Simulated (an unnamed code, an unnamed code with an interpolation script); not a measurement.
# KRb2InF6 (Fm-3m): quasiparticle bands by Wannier interpolation, part 2 of 2

Wanted: quasiparticle gap and band widths of KRb2InF6 (Fm-3m) over the whole zone.

unnamed code; LDA, Wannier functions and G0W0, plane waves, PAW. Known limits of the many-body steps: not at the basis limit; no spin-orbit coupling.

So far. Step 2 (LDA bands): The gap is indirect, with the least direct gap 0.12 eV higher. Step 3 (Wannier functions (F:2p In:5s In:5p K:4s Rb:5s) on …): Near the gap the model misses directly solved bands by 3.6 meV r.m.s. and by 68 meV at most in the window tested. This tests the starting bands, not the corrections carried with them.

### Step 4. G0W0 at every point of the mesh: 4×4×4 mesh, 783 empty bands, screening to 150 eV, PAW set soft_1 files

G0W0 replaces the xc potential by the self-energy, built once from these orbitals. Only a window of levels is corrected, while the sums run over the empty bands that the input names.

This step: G0W0 on LDA, plane waves, PAW; PAW set soft_1.

File input.yaml:

```yaml
crystal:
  lattice:
    - [0.0, 4.545515, 4.545515]
    - [4.545515, 0.0, 4.545515]
    - [4.545515, 4.545515, 0.0]
  atoms:
    - { symbol: K, position: [0.5, 0.5, 0.5] }
    - { symbol: Rb, position: [0.25, 0.25, 0.25] }
    - { symbol: Rb, position: [0.75, 0.75, 0.75] }
    - { symbol: In, position: [0.0, 0.0, 0.0] }
    - { symbol: F, position: [0.228, 0.228, 0.772] }
    - { symbol: F, position: [0.772, 0.772, 0.228] }
    - { symbol: F, position: [0.772, 0.228, 0.228] }
    - { symbol: F, position: [0.228, 0.772, 0.772] }
    - { symbol: F, position: [0.228, 0.772, 0.228] }
    - { symbol: F, position: [0.772, 0.228, 0.772] }
kpoints:
  mp_grid: { grid: [4, 4, 4] }
hamiltonian:
  xc: lda
  pseudopotentials: { kind: paw, paw: { folder: soft_1 }, xc_functional: pbe }
scf:
  occupations: { method: fixed }
gw:
  n_empty_bands: 783
  ecut_chi: 150.0
  qp_bands: [v17, c3]
  screening: { model: contour_deformation }
```

The run is started by

```bash
$ dft run input.yaml --threads 2 --pin off --max-ram 92160MiB --backend cuda --events-out ev --progress --plain --runs-dir out --devices 1 --max-vram 13GiB
```

Numbers of over 12 decimals in the logs are rounded to 6 here.

Log:

```text
GPUs: using 1 of 1 available (devices: 1).
[...]
GPU FFT provider: cuFFT
GPU libraries: cuBLAS 13.8.2, cuFFT 12.4.0, cuSOLVER 12.3.4
Crystal: 10 atoms, lattice volume = 187.836 Å³
Basis set: ecut = 420 eV, 3695 PW (Γ)
Bands: 51, of which v1, the nominal top of the filled ones, is band 41 counted from 1 (40 counted from 0)
Symmetry: 48 space group operations
[...]
k-points: 8 of 64
[...]
GPU buffer pool allocated for 91125 grid points (all kernels)
[...]
SCF iter   1: F=—  HF=-18079.777632 eV  |F-HF|=—  |Δ(HF+E_count)|=         —  Δρ=1.55e-1  dr2=3.94e1  ethr=3.10e-3  ⟨swp⟩=4.9  Hψ=1443  notcnv=0  defer=43
[...]
SCF iter   9: F=-18068.119868 eV  HF=-18068.119868 eV  |F-HF|=1.25e-9  |Δ(HF+E_count)|=   1.79e-7  Δρ=2.77e-6  dr2=2.23e-8  ethr=1.22e-10  ⟨swp⟩=12.5  Hψ=1913  notcnv=0
SCF 1 converged in 9 iterations: F = -18068.119868 eV  dr2 = 2.23e-8
[...]
G₀W₀ screening: q 1/8
[... further progress lines ...]
[...]
SCF converged after 9 iterations
Free energy (F): -18068.119868 eV
[...]
Internal energy: -18068.119868 eV  (E = F + TS)
E sigma→0 (E₀):  -18068.119868 eV
Fermi energy:    1.209790 eV
[...]
--- Band table (eV; the first three rows and the last of 8) ---
  k-point 0: bands = [... 37 lower, 0.9072, 1.0929, 1.0929, 1.0929, 6.4496, 10.0176, 10.0176, 10.2629, ... 6 higher]
  k-point 1: bands = [... 37 lower, 1.0199, 1.0503, 1.0925, 1.0925, 7.0203, 9.7182, 10.3142, 10.3142, ... 6 higher]
  k-point 2: bands = [... 37 lower, 0.9479, 0.9942, 1.2098, 1.2098, 7.8587, 9.1050, 10.8037, 10.8037, ... 6 higher]
  k-point 7: bands = [... 37 lower, 0.7985, 0.9801, 0.9801, 1.1075, 8.0534, 9.7142, 9.7142, 10.5092, ... 6 higher]
--- G₀W₀: contour deformation, 6 samples at zero and on the imaginary axis and 3 off it, 64 q-points, 783 empty bands' worth ---
  eigenvalues of the whole cell's RPA ε∞ on this k-mesh (on a slab, of 1 + 4πα/V) = 2.0819, 2.0819, 2.0819; static W/v taken at q = 0 is 0.480336
  bands read: the sum over 824 bands ends inside a degenerate multiplet in 1 slot, whose members it reads at an even weight; the widest, k=0: bands 823 to 825 (counted from 1) at 2/3 each
    ik  band        ε_KS         Σx   Σc(E_QP)       V_xc       Z   E_QP_lin       E_QP  E_QP is
     0    25     -0.5550   -29.3481     5.3083   -22.0569  0.7679    -2.6060    -2.5380  root
     0    26     -0.5550   -29.3481     5.3083   -22.0569  0.7679    -2.6060    -2.5380  root
     0    27     -0.5550   -29.3481     5.3083   -22.0569  0.7679    -2.6060    -2.5380  root
     0    28      0.2284   -29.8838     5.5394   -22.2154  0.7724    -1.9744    -1.9006  root
     0    29      0.2284   -29.8838     5.5394   -22.2154  0.7724    -1.9744    -1.9006  root
     0    30      0.2284   -29.8838     5.5394   -22.2154  0.7724    -1.9744    -1.9006  root
     0    31      0.6657   -30.6108     5.7660   -22.7750  0.7695    -1.4695    -1.4042  root
     0    32      0.6657   -30.6108     5.7660   -22.7750  0.7695    -1.4695    -1.4042  root
     0    33      0.6657   -30.6108     5.7660   -22.7750  0.7695    -1.4695    -1.4042  root
     0    34      0.7612   -30.8757     5.5825   -23.3200  0.7722    -1.2679    -1.2121  root
     0    35      0.7612   -30.8757     5.5825   -23.3200  0.7722    -1.2679    -1.2121  root
     0    36      0.7612   -30.8757     5.5825   -23.3200  0.7722    -1.2679    -1.2121  root
     0    37      0.9072   -31.9275     5.0987   -24.9556  0.7826    -1.0105    -0.9660  root
     0    38      0.9072   -31.9275     5.0987   -24.9556  0.7826    -1.0105    -0.9660  root
[...]
7    40      0.9801   -31.0687     5.7245   -23.3098  0.7720    -1.1135    -1.0542  root
     7    41      1.1075   -32.2277     5.0683   -25.2903  0.7843    -0.8041    -0.7615  root
     7    42      8.0534   -13.2068    -3.3607   -18.7471  0.8477    10.2625    10.2330  root
     7    43      9.7142    -7.1039    -3.1159   -12.0422  0.8686    11.5599    11.5366  root
     7    44      9.7142    -7.1039    -3.1159   -12.0422  0.8686    11.5599    11.5366  root
```

Wall time 48 s (1 × NVIDIA H100 80GB HBM3 (shared by 6 runs) with 2 threads of AMD EPYC 7R13 (Zen 3), shared host); peak memory 2.1 GiB; 66 s of CPU time.

Numbers from this step:

- bands summed: 824
- RPA ε∞ on this mesh (eigenvalues): 2.082, 2.082, 2.082
- plane waves in the screening matrix: 749
- q-points in the mesh: 64
- G0W0 gap on the mesh: 8.816 eV
- k of the valence top: 0, 0, -0.5
- k of the conduction bottom: 0, 0, 0
- starting gap on the mesh: 5.240 eV
- Z at the valence top: 0.7843
- Z at the conduction bottom: 0.8739
- least direct G0W0 gap on the computed points: 9.082 eV

The gap on the mesh goes from 5.24 eV to 8.82 eV, a correction of +3.58 eV. Between the two edge states, bare exchange in place of the xc potential would open the gap by 11.81 eV, and correlation takes back 8.23 eV.

### Step 5. Interpolating the corrections

A script adds the corrections, carried to the Wannier functions and back, to the LDA levels, along the path and on a 9×9×9 mesh.

| Quantity | Value |
| --- | --- |
| G0W0 gap over the zone | 8.816 eV |
| valence top at | L |
| conduction bottom at | Γ |
| starting gap over the zone | 5.24 eV |
| least direct G0W0 gap | 9.082 eV |
| G0W0 gap on the mesh | 8.816 eV |
| valence width, start | 2.166 eV |
| valence width, G0W0 | 2.269 eV |
| gap by a rigid shift | 8.816 eV |

Levels solved directly plus the interpolated quasiparticle correction. Limits: finite bands, cutoff and mesh; no spin-orbit coupling. Quasiparticle bands along the path, in eV, zero at the valence-band top of each set:

```tsv
point	band 38	band 39	band 40	band 41	band 42
Γ	-0.31	-0.27	-0.27	-0.27	8.82
halfway	-0.40	-0.31	-0.27	-0.15	9.65
X	-0.59	-0.49	-0.31	-0.28	10.78
halfway	-0.57	-0.45	-0.29	-0.25	10.81
U	-0.51	-0.36	-0.32	-0.14	10.81
jump to K	-0.51	-0.36	-0.32	-0.14	10.81
halfway	-0.34	-0.33	-0.25	-0.04	9.76
Γ	-0.31	-0.27	-0.27	-0.27	8.82
halfway	-0.33	-0.32	-0.14	-0.14	9.47
L	-0.43	-0.38	0.00	0.00	10.56
halfway	-0.41	-0.39	-0.19	-0.05	10.67
W	-0.44	-0.39	-0.39	-0.10	10.89
halfway	-0.52	-0.45	-0.30	-0.20	10.84
X	-0.59	-0.49	-0.31	-0.28	10.78
```

The same for LDA:

```tsv
point	band 38	band 39	band 40	band 41	band 42
Γ	-0.30	-0.12	-0.12	-0.12	5.24
X	-0.40	-0.40	-0.30	-0.13	6.75
U	-0.34	-0.33	-0.18	-0.13	6.81
K	-0.34	-0.33	-0.18	-0.13	6.81
Γ	-0.30	-0.12	-0.12	-0.12	5.24
L	-0.26	-0.22	0.00	0.00	6.65
W	-0.41	-0.23	-0.23	-0.10	6.84
X	-0.40	-0.40	-0.30	-0.13	6.75
```

Minima of the lowest conduction band, from levels solved directly at the displaced points, plus the interpolated correction; masses are left empty at degenerate points, on flat bands and where the interpolated correction rules the curvature; G0W0 masses are rough. Conduction valleys, by row:

```tsv
point	k (reciprocal lattice)	valleys in the zone	G0W0 level above the valence top (eV)	LDA level above the valence top (eV)	G0W0 principal masses (m_e)	LDA principal masses (m_e)
Γ	0.000 0.000 0.000	1	8.816	5.24	0.543 0.543 0.543	0.531 0.531 0.531
```

Second differences of levels solved directly at the displaced points, plus the interpolated correction, at the quasiparticle band edges; no spin-orbit coupling; left empty where the band is flat or the interpolated correction rules the curvature. Effective masses, by row:

```tsv
carrier	point	Cartesian direction	band	LDA mass (m_e)	G0W0 mass (m_e)
hole	L	100	40	1.107	0.928
hole	L	010	40	1.107	0.928
hole	L	001	40	1.107	0.928
hole	L	110	41	5.072	3.729
hole	L	110	40	1.948	1.437
electron	Γ	100	42	0.531	0.543
electron	Γ	010	42	0.531	0.543
electron	Γ	001	42	0.531	0.543
electron	Γ	110	42	0.531	0.543
electron	Γ	111	42	0.531	0.543
```

Corrections by starting level (eV, on the run's own energy scale, so only their differences matter):

```tsv
start	correction
-2.17	−1.97
-1.88	−1.96
-1.76	−1.98
-0.98	−2.11
-0.91	−2.02
-0.74	−2.08
-0.62	−2.08
-0.57	−2.04
-0.51	−2.01
-0.45	−1.97
-0.30	−1.87
-0.22	−2.03
-0.12	−2.02
0.00	−1.87
5.24	+1.71
8.33	+2.02
9.17	+1.78
```

### Step 6. LDA+SOC bands, for comparison

Spin-orbit coupling can split or shift the edges; a non-collinear run measures by how much.

This step: DFT, LDA with spin-orbit coupling, plane waves, PAW; PAW set soft_1.

input.yaml, as its differences from that of step 4:

```diff
@@ -18,11 +18,19 @@
   mp_grid: { grid: [4, 4, 4] }
+  band_path:
+    path:
+      - [[0.0, 0.0, 0.0], [0.5, 0.0, 0.5], [0.625, 0.25, 0.625]]
+      - [[0.375, 0.375, 0.75], [0.0, 0.0, 0.0], [0.5, 0.5, 0.5], [0.5, 0.25, 0.75], [0.5, 0.0, 0.5]]
+    npoints: 10
 hamiltonian:
   xc: lda
-  pseudopotentials: { kind: paw, paw: { folder: soft_1 }, xc_functional: pbe }
+  pseudopotentials: { kind: paw_fr, paw: { folder: soft_1 }, xc_functional: pbe }
 scf:
-  occupations: { method: fixed }
-gw:
-  n_empty_bands: 783
-  ecut_chi: 150.0
-  qp_bands: [v17, c3]
-  screening: { model: contour_deformation }
+  occupations: { method: fermi_dirac, width: 0.02 }
+  n_extra_bands: 14
+magnetization:
+  noncollinear: true
+  spin_orbit: true
+output:
+  eigenvalues: true
+  forces: true
+  stress: true
```

Log:

```text
[...]
GPUs: using 1 of 1 available (devices: 1).
[...]
non-collinear run that drives no moment, with spin-orbit: no starting moment large enough to seed its density (crystal.atoms[].spin), no starting occupations that ask for one, no magnetisation constraint and no magnetic field, so the semilocal B_xc is pinned to zero
[...]
GPU FFT provider: cuFFT
GPU libraries: cuBLAS 13.8.2, cuFFT 12.4.0, cuSOLVER 12.3.4
Crystal: 10 atoms, lattice volume = 187.836 Å³
Basis set: ecut = 420 eV, 3695 PW (Γ)
Bands: 96, of which v1, the nominal top of the filled ones, is band 82 counted from 1 (81 counted from 0)
Symmetry: 48 space group operations + 48 with time reversal
[...]
k-points: 8 of 64
Projection manifold: j_resolved (fully-relativistic pseudo-atomic orbitals)
[...]
GPU buffer pool allocated for 91125 grid points (all kernels)
[...]
SCF iter   1: F=—  HF=-18082.645403 eV  |F-HF|=—  |Δ(HF+E_count)|=         —  Δρ=1.55e-1  dr2=3.95e1  dr2_m=0.00e0 (ungated)  ethr=3.10e-3  |M|=0.00e0 ∫|m|=0.00e0 μB  |m|>n=0.0e0 m-floor=0.0e0 τ_xc=0.0e0  β_m=0.30  ⟨swp⟩=9.2  Hψ=2135  notcnv=0  defer=2
[...]
spin=Noncollinear: Resta preconditioning applied to the charge; magnetization (m_x, m_y, m_z) channels mix plain (no charge-response kernel on spin).
[...]
site 6: m = (+0.0000, +0.0000, +0.0000) μB, |m| = 0.0000 μB  (R = 0.86 Å)
  site 7: m = (+0.0000, +0.0000, +0.0000) μB, |m| = 0.0000 μB  (R = 0.86 Å)
  site 8: m = (+0.0000, +0.0000, +0.0000) μB, |m| = 0.0000 μB  (R = 0.86 Å)
  site 9: m = (+0.0000, +0.0000, +0.0000) μB, |m| = 0.0000 μB  (R = 0.86 Å)
Free energy (F): -18070.973799 eV
[...]
Internal energy: -18070.973799 eV  (E = F + TS)
E sigma→0 (E₀):  -18070.973799 eV
Fermi energy:    3.861411 eV
[...]
--- Forces (eV/Å), atoms counted from 1 ---
  atom   1  K      0.00000000     0.00000000     0.00000000
  atom   2  Rb     0.00000000    -0.00000000     0.00000000
  atom   3  Rb    -0.00000000     0.00000000    -0.00000000
  atom   4  In     0.00000000    -0.00000000    -0.00000000
  atom   5  F     -0.00000000     0.00000000    -0.13898727
  atom   6  F     -0.00000000     0.00000000     0.13898727
  atom   7  F     -0.13898727     0.00000000    -0.00000000
  atom   8  F      0.13898727    -0.00000000    -0.00000000
  atom   9  F     -0.00000000    -0.13898727    -0.00000000
  atom  10  F      0.00000000     0.13898727     0.00000000
  max |Σ_I F_I| component: 2.78e-17 eV/Å
--- Stress (GPa, compression-positive) ---
       -2.703377       0.000000      -0.000000
       -0.000000      -2.703377      -0.000000
       -0.000000      -0.000000      -2.703377
  P = ⅓ Tr σ = -2.7034 GPa (-27.034 kbar)
--- Band table (eV; the first three rows and the last of 8) ---
  k-point 0: bands = [... 78 lower, 1.1040, 1.1040, 1.1040, 1.1040, 6.4508, 6.4508, 10.0176, 10.0176, ... 10 higher]
  k-point 1: bands = [... 78 lower, 1.0868, 1.0868, 1.1063, 1.1063, 7.0216, 7.0216, 9.7164, 9.7164, ... 10 higher]
  k-point 2: bands = [... 78 lower, 1.2044, 1.2044, 1.2202, 1.2202, 7.8605, 7.8605, 9.1030, 9.1030, ... 10 higher]
  k-point 7: bands = [... 78 lower, 0.9885, 0.9885, 1.1104, 1.1104, 8.0556, 8.0556, 9.7063, 9.7063, ... 10 higher]
[key lines of the parts left out:]
SCF converged after 9 iterations
Magnetization: |M| = 0.0000 μB,  M = (+0.0000, +0.0000, +0.0000) μB
```

Run time: 10 s. Hardware: 1 × NVIDIA H100 80GB HBM3 (shared by 6 runs) with 2 threads; peak memory 1.7 GiB; 14 s of CPU time.

This step gave:

```
pressure             : -2.703 GPa
filled bands         : 82
gap                  : 5.231 eV
valence top at       : L
conduction bottom at : Γ
least direct gap     : 5.347 eV
```

The gap stands −0.01 eV against LDA.

The electronic bands at the labelled points (eV, zero at the top of the highest nominally filled band):

```tsv
point	band 79	band 80	band 81	band 82	band 83	band 84	band 85	band 86
Γ	-0.12	-0.12	-0.12	-0.12	5.23	5.23	8.80	8.80
halfway	-0.16	-0.16	-0.13	-0.13	5.95	5.95	8.32	8.32
X	-0.31	-0.31	-0.14	-0.14	6.74	6.74	7.95	7.95
halfway	-0.25	-0.25	-0.15	-0.15	6.77	6.77	8.02	8.02
U	-0.19	-0.19	-0.14	-0.14	6.80	6.80	8.24	8.24
jump to K	-0.19	-0.19	-0.14	-0.14	6.80	6.80	8.24	8.24
halfway	-0.18	-0.18	-0.04	-0.04	6.03	6.03	8.41	8.41
Γ	-0.12	-0.12	-0.12	-0.12	5.23	5.23	8.80	8.80
halfway	-0.13	-0.13	-0.11	-0.11	5.80	5.80	8.50	8.50
L	-0.02	-0.02	0.00	0.00	6.64	6.64	7.88	7.88
halfway	-0.18	-0.18	-0.05	-0.05	6.73	6.73	8.14	8.14
W	-0.23	-0.23	-0.11	-0.11	6.84	6.84	8.49	8.49
halfway	-0.20	-0.20	-0.16	-0.16	6.79	6.79	8.10	8.10
X	-0.31	-0.31	-0.14	-0.14	6.74	6.74	7.95	7.95
```

### Step 7. Summary of results

```
LDA gap                             : 5.24 eV
G0W0 gap over the zone              : 8.82 eV, indirect
least direct G0W0 gap, in the model : 9.08 eV
with the spin-orbit change          : 8.81 eV
GW settings                         : 4×4×4 mesh, 783 empty bands, screening to 150 eV, PAW set soft_1 files
known limits                        : not at the basis limit; no spin-orbit coupling
```

What this shows: The Wannier model follows the LDA bands to 4 meV r.m.s. near the gap, and misses by up to 68 meV in the window tested, so levels away from the edges are rougher. The G0W0 gap over the zone is 8.82 eV, indirect, from L to Γ; on the mesh alone it is 8.82 eV, nearly the same. The valence width in the model goes from 2.17 eV to 2.27 eV. At the band edge the lightest electron mass is 0.53 m_e at the start and 0.54 m_e in G0W0; the G0W0 masses rest on corrections from the 4×4×4 mesh alone and are rough. LDA+SOC gives a gap of 5.23 eV on the same path, a spin-orbit change of −0.01 eV that would bring the G0W0 gap to 8.81 eV. Bands and cutoff are finite, so the gap is not at the basis limit. The miss can reach some tenths of an eV and take either sign; the mesh is an error of its own. Beside the filled d shell of In, one-shot G0W0 from a semilocal start often leaves the gap short. Above the frozen window of the model the interpolated levels need not meet the computed ones, even at points of the mesh.

[Paths, hosts, dates, memory and timing lines, banners, echoed tables and standing remarks are left out of the program output.]

[Logs are printed without paths, hosts, clocks, repeated set-up lines and the standing remarks that a program may print on its own settings, such as how far it seeks lower states.]

[Runs of the session that timed out or met a known fault of the program may be left out.]

[Hosts, paths, dates, database ids (printed as entryN), source tags and the programs' standing remarks are cut or masked in the printed files.]
